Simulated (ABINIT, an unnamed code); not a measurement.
## How the form of the self-energy moves the gap of Bi2O3 (R-3c)

How much does the gap of Bi2O3 (R-3c) depend on the approximation to the self-energy?

Calculated with ABINIT 10.8.3; PBEsol and many-body steps on it, plane waves.

## Step 1: Starting point

Symmetry: R-3c, No. 167, trigonal system. The conventional cell has a = 6.336 Å, b = 6.336 Å, c = 13.853 Å, α = 90.00°, β = 90.00°, γ = 120.00°. Nearest to Bi lie 6 O at 2.26 to 2.51 Å. Nearest to O lie 4 Bi at 2.26 to 2.51 Å. Farther neighbours and most contacts between anions are not listed.

The cell and positions are those that the Materials Project relaxed with its own functionals (PBE, PBE+U or r2SCAN), kept fixed. Spin-orbit coupling is left out unless a step names it.

## Step 2: Empty states on the mesh, 2×2×2 mesh, 470 bands

This step: ABINIT 10.8.3; DFT, PBEsol, plane waves, norm-conserving pseudopotentials.

The sums over transitions need many empty states on a uniform mesh; this step solves for them.

run.abi reads:

```
acell 3*1.0 Angstrom
rprim 
  3.168184929186 1.829152421708 4.617593938700
  -3.168184929186 1.829152421708 4.617593938700
  0.000000000000 -3.658304843416 4.617593938700
ntypat 2
znucl 83 8
natom 10
typat 1 1 1 1 2 2 2 2 2 2
xred 
  0.865141990000 0.865141990000 0.865141990000
  0.634858010000 0.634858010000 0.634858010000
  0.365141990000 0.365141990000 0.365141990000
  0.134858010000 0.134858010000 0.134858010000
  0.502239760000 0.997760240000 0.250000000000
  0.250000000000 0.502239760000 0.997760240000
  0.997760240000 0.250000000000 0.502239760000
  0.002239760000 0.750000000000 0.497760240000
  0.750000000000 0.497760240000 0.002239760000
  0.497760240000 0.002239760000 0.750000000000
pp_dirpath "pseudos"
pseudos "Bi.upf, O.upf"
ecut 42
ngkpt 2 2 2
nshiftk 1
shiftk 0 0 0
kptopt 1
chksymbreak 0
iscf -2
irdden 1
istwfk *1
nband 470
nbdbuf 42
tolwfr 1e-09
nstep 60
prtvol 0
indata_prefix "in"
outdata_prefix "out"
tmpdata_prefix "tmp"
```

Launch:

```bash
$ OMP_NUM_THREADS=1 mpirun -n 8 abinit run.abi > log
```

Numbers of over 12 decimals in the logs are rounded to 6 here.

Output:

```text
.Version 10.8.3 of ABINIT. v10.8.2 released Aug 2026.

 Symmetries : space group R-3 c (#167); Bravais hR (rhombohedral)
[... echo of the input left out ...]
== DATASET  1 ==================================================================
-   mpi_nproc: 8, omp_nthreads: 1 (-1 if OMP is not activated)
-    --> not optimal distribution: autoparal keyword recommended in input file <--

--- !DatasetInfo
iteration_state: {dtset: 1, }
dimensions: {natom: 10, nkpt: 4, mband: 470, nsppol: 1, nspinor: 1, nspden: 1, mpw: 14120, }
cutoff_energies: {ecut:  42.0, pawecutdg:  -1.0, }
[...]
3.77111    3.77111    3.77221    3.77226    3.78889    3.78891    3.79901    3.80275
   3.80495    3.80506    3.81516    3.81542    3.82214    3.82840    3.82854    3.82904
   3.83788    3.84384    3.85158    3.85175    3.85214    3.90094
 prteigrs : prtvol=0 or 1, do not print more k-points.

== END DATASET(S) ==============================================================
================================================================================

 -outvars: echo values of variables after computation  --------
            nband         470
             nkpt           4
          spgroup         167
 [... the other variables as echoed above ...]

 Calculation completed.
```

It took 7.7 min on 8 MPI ranks of Arm Neoverse V2, shared host; peak memory 1.5 GiB.

Numbers from this step:

| Property | Result |
| --- | --- |
| gap | 2.379 eV |
| k of the valence top | 0, 0, 0 |
| k of the conduction bottom | 0.5, 0.5, 0 |
| least direct gap | 2.762 eV |
| k points computed | 4 |
| lowest point of the top converged band, above the valence top | 89.6768 eV |

On this mesh the gap is 2.379 eV.

The density comes from a self-consistent run that is not shown.

## Step 3: Screening, 2×2×2 mesh, 212 bands, screening to 141.5 eV

The RPA dielectric matrix is built and inverted for each q.

This step: RPA screening on PBEsol, plane waves, norm-conserving pseudopotentials.

Edit run.abi of step 2 so:

```diff
@@ -28,10 +28,11 @@
 chksymbreak 0
-iscf -2
-irdden 1
 istwfk *1
-nband 470
-nbdbuf 42
-tolwfr 1e-09
-nstep 60
-prtvol 0
+occopt 1
+irdwfk 1
+optdriver 3
+nband 212
+ecuteps 5.2
+inclvkb 2
+awtr 1
+symchi 1
 indata_prefix "in"
```

Output:

```text
.Version 10.8.3 of ABINIT. v10.8.2 released Aug 2026.

 Symmetries : space group R-3 c (#167); Bravais hR (rhombohedral)
[... echo of the input left out ...]
== DATASET  1 ==================================================================
-   mpi_nproc: 8, omp_nthreads: 1 (-1 if OMP is not activated)

--- !DatasetInfo
iteration_state: {dtset: 1, }
dimensions: {natom: 10, nkpt: 4, mband: 212, nsppol: 1, nspinor: 1, nspden: 1, mpw: 14120, }
cutoff_energies: {ecut:  42.0, pawecutdg:  -1.0, }
electrons: {nelect:   1.28000000E+02, charge:   0.00000000E+00, occopt:   1.00000000E+00, tsmear:   1.00000000E-02, }

 SCREENING: Calculation of the susceptibility and dielectric matrices

 Based on a program developped by R.W. Godby, V. Olevano, G. Onida, and L. Reining.
 Incorporated in ABINIT by V. Olevano, G.-M. Rignanese, and M. Torrent.
.Using double precision arithmetic ; gwpc =  8

[... cell and pseudopotentials left out ...]
--------------------------------------------------------------------------------

 ==== K-mesh for the wavefunctions ====
 Number of points in the irreducible wedge :     4
[... list of points left out ...]
 Together with 12 symmetry operations and time-reversal symmetry
 yields     8 points in the full Brillouin Zone.

 ==== Q-mesh for the screening function ====
 Number of points in the irreducible wedge :     4
[... list of points left out ...]
 Together with 12 symmetry operations and time-reversal symmetry
 yields     8 points in the full Brillouin Zone.

 setmesh: FFT mesh size selected  =    48x   48x   48
          total number of points  =       110592

 vcoul_init : cutoff-mode = AUXILIARY_FUNCTION
 q-points for optical limit:   1
     1)      0.000010    0.000020    0.000030

- screening: taking advantage of time-reversal symmetry
- Maximum band index for partially occupied states nbvw = 64
- Remaining bands to be divided among processors   nbcw = 148
- Number of bands treated by each node ~18

 Number of electrons calculated from density =  128.0000; Expected =  128.0000
 average of density, n =  0.118137
 r_s =    1.2643
 omega_plasma =   33.1550 [eV]

 calculating chi0 at frequencies [eV] :
  1    0.000000E+00    0.000000E+00
  2    0.000000E+00    3.315497E+01

--------------------------------------------------------------------------------
  q-point number  1        q = ( 0.000000, 0.000000, 0.000000) [r.l.u.]
--------------------------------------------------------------------------------
[... chi0 elements left out ...]
 For q-point:  0.000010 0.000020 0.000030
  dielectric constant =   6.9229
  dielectric constant without local fields =   7.8596

  Average fulfillment of the sum rule on Im[epsilon] for q-point    1 :     53.70  [%]
[... wings left out ...]
  q-point number  2        q = ( 0.500000, 0.000000, 0.000000) [r.l.u.]
--------------------------------------------------------------------------------
[... chi0 elements left out ...]
  Average fulfillment of the sum rule on Im[epsilon] for q-point    2 :     60.34  [%]

 [... 2 further q-points ...]
```

The job ended after 2.1 min (8 MPI ranks; peak memory 7 GiB).

This step gave:

| Item | Value |
| --- | --- |
| ε∞ with local fields, on this mesh, along the program's q direction | 6.923 |
| the same without local fields | 7.860 |
| plasma frequency | 33.16 eV |
| plane waves in the screening matrix | 609 |

Local fields lower ε∞ by 12 %. On a Γ-centred mesh this coarse the value itself is usually too large, while a short band sum pulls it down.

## Step 4: G0W0, Godby-Needs plasmon pole

The self-energy is evaluated for the states that the input lists, and the levels follow from it, in one-shot runs by the linearised quasiparticle equation.

This step: G0W0 on PBEsol, plane waves, norm-conserving pseudopotentials.

Edit run.abi of step 3 so:

```diff
@@ -31,8 +31,19 @@
 irdwfk 1
-optdriver 3
+optdriver 4
 nband 212
+gwcalctyp 0
+ecutsigx 42
+symsigma 1
+nkptgw 3
+kptgw 
+  0.0000000000 0.0000000000 0.0000000000
+  0.5000000000 0.5000000000 0.0000000000
+  0.5000000000 0.5000000000 0.5000000000
+bdgw 
+  63 66
+  63 66
+  63 66
 ecuteps 5.2
-inclvkb 2
-awtr 1
-symchi 1
+irdscr 1
+ppmodel 1
 indata_prefix "in"
```

Output:

```text
.Version 10.8.3 of ABINIT. v10.8.2 released Aug 2026.

 Symmetries : space group R-3 c (#167); Bravais hR (rhombohedral)
[... echo of the input left out ...]
== DATASET  1 ==================================================================
-   mpi_nproc: 8, omp_nthreads: 1 (-1 if OMP is not activated)

--- !DatasetInfo
iteration_state: {dtset: 1, }
dimensions: {natom: 10, nkpt: 4, mband: 212, nsppol: 1, nspinor: 1, nspden: 1, mpw: 14120, }
cutoff_energies: {ecut:  42.0, pawecutdg:  -1.0, }
electrons: {nelect:   1.28000000E+02, charge:   0.00000000E+00, occopt:   1.00000000E+00, tsmear:   1.00000000E-02, }

 SIGMA: Calculation of the GW corrections

 Based on a program developped by R.W. Godby, V. Olevano, G. Onida, and L. Reining.
 Incorporated in ABINIT by V. Olevano, G.-M. Rignanese, and M. Torrent.
.Using double precision arithmetic ; gwpc =  8

[... cell and pseudopotentials left out ...]
--------------------------------------------------------------------------------

 ==== K-mesh for the wavefunctions ====
 Number of points in the irreducible wedge :     4
[... list of points left out ...]
 Together with 12 symmetry operations and time-reversal symmetry
 yields     8 points in the full Brillouin Zone.

 ==== Q-mesh for screening function ====
 Number of points in the irreducible wedge :     4
[... list of points left out ...]
 Together with 12 symmetry operations and time-reversal symmetry
 yields     8 points in the full Brillouin Zone.

 vcoul_init : cutoff-mode = AUXILIARY_FUNCTION
 q-points for optical limit:   1
     1)      0.000010    0.000020    0.000030
 setmesh: FFT mesh size selected  =    72x   72x   72
          total number of points  =       373248

 Number of electrons calculated from density =  128.0000; Expected =  128.0000
 average of density, n =  0.118137
 r_s =    1.2643
 omega_plasma =   33.1550 [eV]

 === KS Band Gaps ===
  >>>> For spin  1
   Minimum direct gap =   2.7622 [eV], located at k-point      :   0.5000  0.5000  0.5000
   Fundamental gap    =   2.3789 [eV], Top of valence bands at :   0.0000  0.0000  0.0000
                                       Bottom of conduction at :   0.5000  0.5000  0.0000
 SIGMA fundamental parameters:
 PLASMON POLE MODEL  1
 number of plane-waves for SigmaX                14101
 number of plane-waves for SigmaC and W            609
 number of plane-waves for wavefunctions         14101
 number of bands                                   212
 number of independent spin polarizations            1
 number of spinorial components                      1
 number of k-points in IBZ                           4
 number of q-points in IBZ                           4
 number of symmetry operations                      12
 number of k-points in BZ                            8
 number of q-points in BZ                            8
 number of frequencies for dSigma/dE                 9
 frequency step for dSigma/dE [eV]                0.25
 number of omega for Sigma on real axis              0
 max omega for Sigma on real axis  [eV]           0.00
 zcut for avoiding poles [eV]                     0.10

 EPSILON^-1 parameters (SCR file):
 dimension of the eps^-1 matrix on file            609
 dimension of the eps^-1 matrix used               609
 number of plane-waves for wavefunctions         14101
 number of bands                                   212
 number of q-points in IBZ                           4
 number of frequencies                               2
 number of real frequencies                          1
 number of imag frequencies                          1

 matrix elements of self-energy operator (all in [eV])

 Perturbative Calculation

--- !SelfEnergy_ee
iteration_state: {dtset: 1, }
kpoint     : [   0.000,    0.000,    0.000, ]
spin       : 1
KS_gap     :    3.367
QP_gap     :    4.034
Delta_QP_KS:    0.667
data: !SigmaeeData |
     Band     E0 <VxcDFT>   SigX SigC(E0)      Z dSigC/dE  Sig(E)    E-E0       E
       63   7.460 -19.087 -22.818   4.208   0.780  -0.282 -18.715   0.372   7.831
       64   7.954 -19.880 -23.532   4.252   0.777  -0.287 -19.414   0.466   8.420
       65  11.320 -13.601  -9.271  -2.967   0.831  -0.203 -12.468   1.133  12.454
       66  11.320 -13.601  -9.271  -2.967   0.831  -0.203 -12.468   1.133  12.454

--- !SelfEnergy_ee
iteration_state: {dtset: 1, }
kpoint     : [   0.500,    0.500,    0.000, ]
spin       : 1
KS_gap     :    2.783
QP_gap     :    3.342
Delta_QP_KS:    0.560
data: !SigmaeeData |
     Band     E0 <VxcDFT>   SigX SigC(E0)      Z dSigC/dE  Sig(E)    E-E0       E
       63   7.487 -19.284 -22.830   4.056   0.781  -0.281 -18.886   0.398   7.886
       64   7.550 -19.338 -22.524   3.746   0.785  -0.274 -18.899   0.439   7.989
[...]
--- !SelfEnergy_ee
iteration_state: {dtset: 1, }
kpoint     : [   0.500,    0.500,    0.500, ]
spin       : 1
KS_gap     :    2.762
QP_gap     :    3.392
Delta_QP_KS:    0.629
data: !SigmaeeData |
     Band     E0 <VxcDFT>   SigX SigC(E0)      Z dSigC/dE  Sig(E)    E-E0       E
[...]
64   7.663 -19.434 -23.183   4.267   0.779  -0.284 -19.030   0.404   8.067
       65  10.425 -13.500  -9.462  -2.800   0.834  -0.199 -12.467   1.033  11.459
       66  10.425 -13.500  -9.462  -2.800   0.834  -0.199 -12.467   1.033  11.459

== END DATASET(S) ==============================================================
================================================================================

 -outvars: echo values of variables after computation  --------
           etotal      0.0000000000E+00
            nband         212
             nkpt           4
          spgroup         167
 [... the other variables as echoed above ...]

 Calculation completed.
```

The job ended after 28 s (8 MPI ranks; peak memory 4 GiB; 3.7 min of CPU time).

Numbers from this step:

| Quantity | Value |
| --- | --- |
| G0W0 gap on the points computed | 2.912 eV |
| starting gap on the mesh | 2.379 eV |
| k of the valence top | 0, 0, 0 |
| k of the conduction bottom | 0.5, 0.5, 0 |
| Z at the valence top | 0.777 |
| Z at the conduction bottom | 0.827 |
| least direct G0W0 gap on the computed points | 3.343 eV |

The gap on the mesh goes from 2.38 eV to 2.91 eV, a correction of +0.53 eV.

## Step 5: G0W0, von der Linden-Horsch plasmon pole

Edit run.abi of step 4 so:

```diff
@@ -47,3 +47,3 @@
 irdscr 1
-ppmodel 1
+ppmodel 3
 indata_prefix "in"
```

Output:

```text
.Version 10.8.3 of ABINIT. v10.8.2 released Aug 2026.

 Symmetries : space group R-3 c (#167); Bravais hR (rhombohedral)
[... echo of the input left out ...]
== DATASET  1 ==================================================================
-   mpi_nproc: 8, omp_nthreads: 1 (-1 if OMP is not activated)

--- !DatasetInfo
iteration_state: {dtset: 1, }
dimensions: {natom: 10, nkpt: 4, mband: 212, nsppol: 1, nspinor: 1, nspden: 1, mpw: 14120, }
cutoff_energies: {ecut:  42.0, pawecutdg:  -1.0, }
electrons: {nelect:   1.28000000E+02, charge:   0.00000000E+00, occopt:   1.00000000E+00, tsmear:   1.00000000E-02, }

 SIGMA: Calculation of the GW corrections

 Based on a program developped by R.W. Godby, V. Olevano, G. Onida, and L. Reining.
 Incorporated in ABINIT by V. Olevano, G.-M. Rignanese, and M. Torrent.
.Using double precision arithmetic ; gwpc =  8

[... cell and pseudopotentials left out ...]
--------------------------------------------------------------------------------

 ==== K-mesh for the wavefunctions ====
 Number of points in the irreducible wedge :     4
[... list of points left out ...]
 Together with 12 symmetry operations and time-reversal symmetry
 yields     8 points in the full Brillouin Zone.

 ==== Q-mesh for screening function ====
 Number of points in the irreducible wedge :     4
[... list of points left out ...]
 Together with 12 symmetry operations and time-reversal symmetry
 yields     8 points in the full Brillouin Zone.

 vcoul_init : cutoff-mode = AUXILIARY_FUNCTION
 q-points for optical limit:   1
     1)      0.000010    0.000020    0.000030
 setmesh: FFT mesh size selected  =    72x   72x   72
          total number of points  =       373248

 Number of electrons calculated from density =  128.0000; Expected =  128.0000
[...]
number of plane-waves for wavefunctions         14101
 number of bands                                   212
 number of q-points in IBZ                           4
 number of frequencies                               2
 number of real frequencies                          1
 number of imag frequencies                          1

 matrix elements of self-energy operator (all in [eV])

 Perturbative Calculation

--- !SelfEnergy_ee
iteration_state: {dtset: 1, }
kpoint     : [   0.000,    0.000,    0.000, ]
spin       : 1
KS_gap     :    3.367
QP_gap     :    3.967
Delta_QP_KS:    0.600
data: !SigmaeeData |
     Band     E0 <VxcDFT>   SigX SigC(E0)      Z dSigC/dE  Sig(E)    E-E0       E
       63   7.460 -19.087 -22.818   4.054   0.852  -0.173 -18.812   0.275   7.735
       64   7.954 -19.880 -23.532   4.157   0.848  -0.179 -19.452   0.428   8.382
       65  11.320 -13.601  -9.271  -3.177   0.892  -0.121 -12.573   1.028  12.348
[...]
--- !SelfEnergy_ee
iteration_state: {dtset: 1, }
kpoint     : [   0.500,    0.500,    0.000, ]
spin       : 1
KS_gap     :    2.783
QP_gap     :    3.306
Delta_QP_KS:    0.524
data: !SigmaeeData |
     Band     E0 <VxcDFT>   SigX SigC(E0)      Z dSigC/dE  Sig(E)    E-E0       E
[...]
--- !SelfEnergy_ee
iteration_state: {dtset: 1, }
kpoint     : [   0.500,    0.500,    0.500, ]
spin       : 1
KS_gap     :    2.762
QP_gap     :    3.313
Delta_QP_KS:    0.551
data: !SigmaeeData |
     Band     E0 <VxcDFT>   SigX SigC(E0)      Z dSigC/dE  Sig(E)    E-E0       E
[...]
65  10.425 -13.500  -9.462  -3.050   0.892  -0.121 -12.619   0.882  11.307
       66  10.425 -13.500  -9.462  -3.050   0.892  -0.121 -12.619   0.882  11.307

== END DATASET(S) ==============================================================
================================================================================

 -outvars: echo values of variables after computation  --------
           etotal      0.0000000000E+00
            nband         212
             nkpt           4
          spgroup         167
 [... the other variables as echoed above ...]

 Calculation completed.
```

Wall time 17 s (8 MPI ranks); peak memory 4.1 GiB.

This step gave:

```yaml
g0w0_gap_on_the_points_computed: 2.838 eV
starting_gap_on_the_mesh: 2.379 eV
k_of_the_valence_top: 0, 0, 0
k_of_the_conduction_bottom: 0.5, 0.5, 0
z_at_the_valence_top: 0.848
z_at_the_conduction_bottom: 0.887
least_direct_g0w0_gap_on_the_computed_points: 3.307 eV
```

Against G0W0 in ABINIT (2×2×2 mesh, 212 bands, screening to 141.5 eV, Godby-Needs plasmon pole), the gap moves by −0.074 eV.

[end of part 1 of 2]

[Paths, hosts, dates, memory and timing lines, banners, echoed tables and standing remarks are left out of the program output.]

[Logs are printed without paths, hosts, clocks, repeated set-up lines and the standing remarks that a program may print on its own settings, such as how far it seeks lower states.]

[Runs of the session that timed out or met a known fault of the program may be left out.]

[Hosts, paths, dates, database ids (printed as entryN), source tags and the programs' standing remarks are cut or masked in the printed files.]

[G0W0 gaps are taken among the corrected bands and points alone; a level outside them can change the order at an edge.]

[Where the unnamed code stands beside ABINIT at settings called matched, ABINIT's density can come from a denser mesh and the files from another edition; pairs whose starting gaps differed by over 0.03 eV were left out, so agreement reads better than it is.]
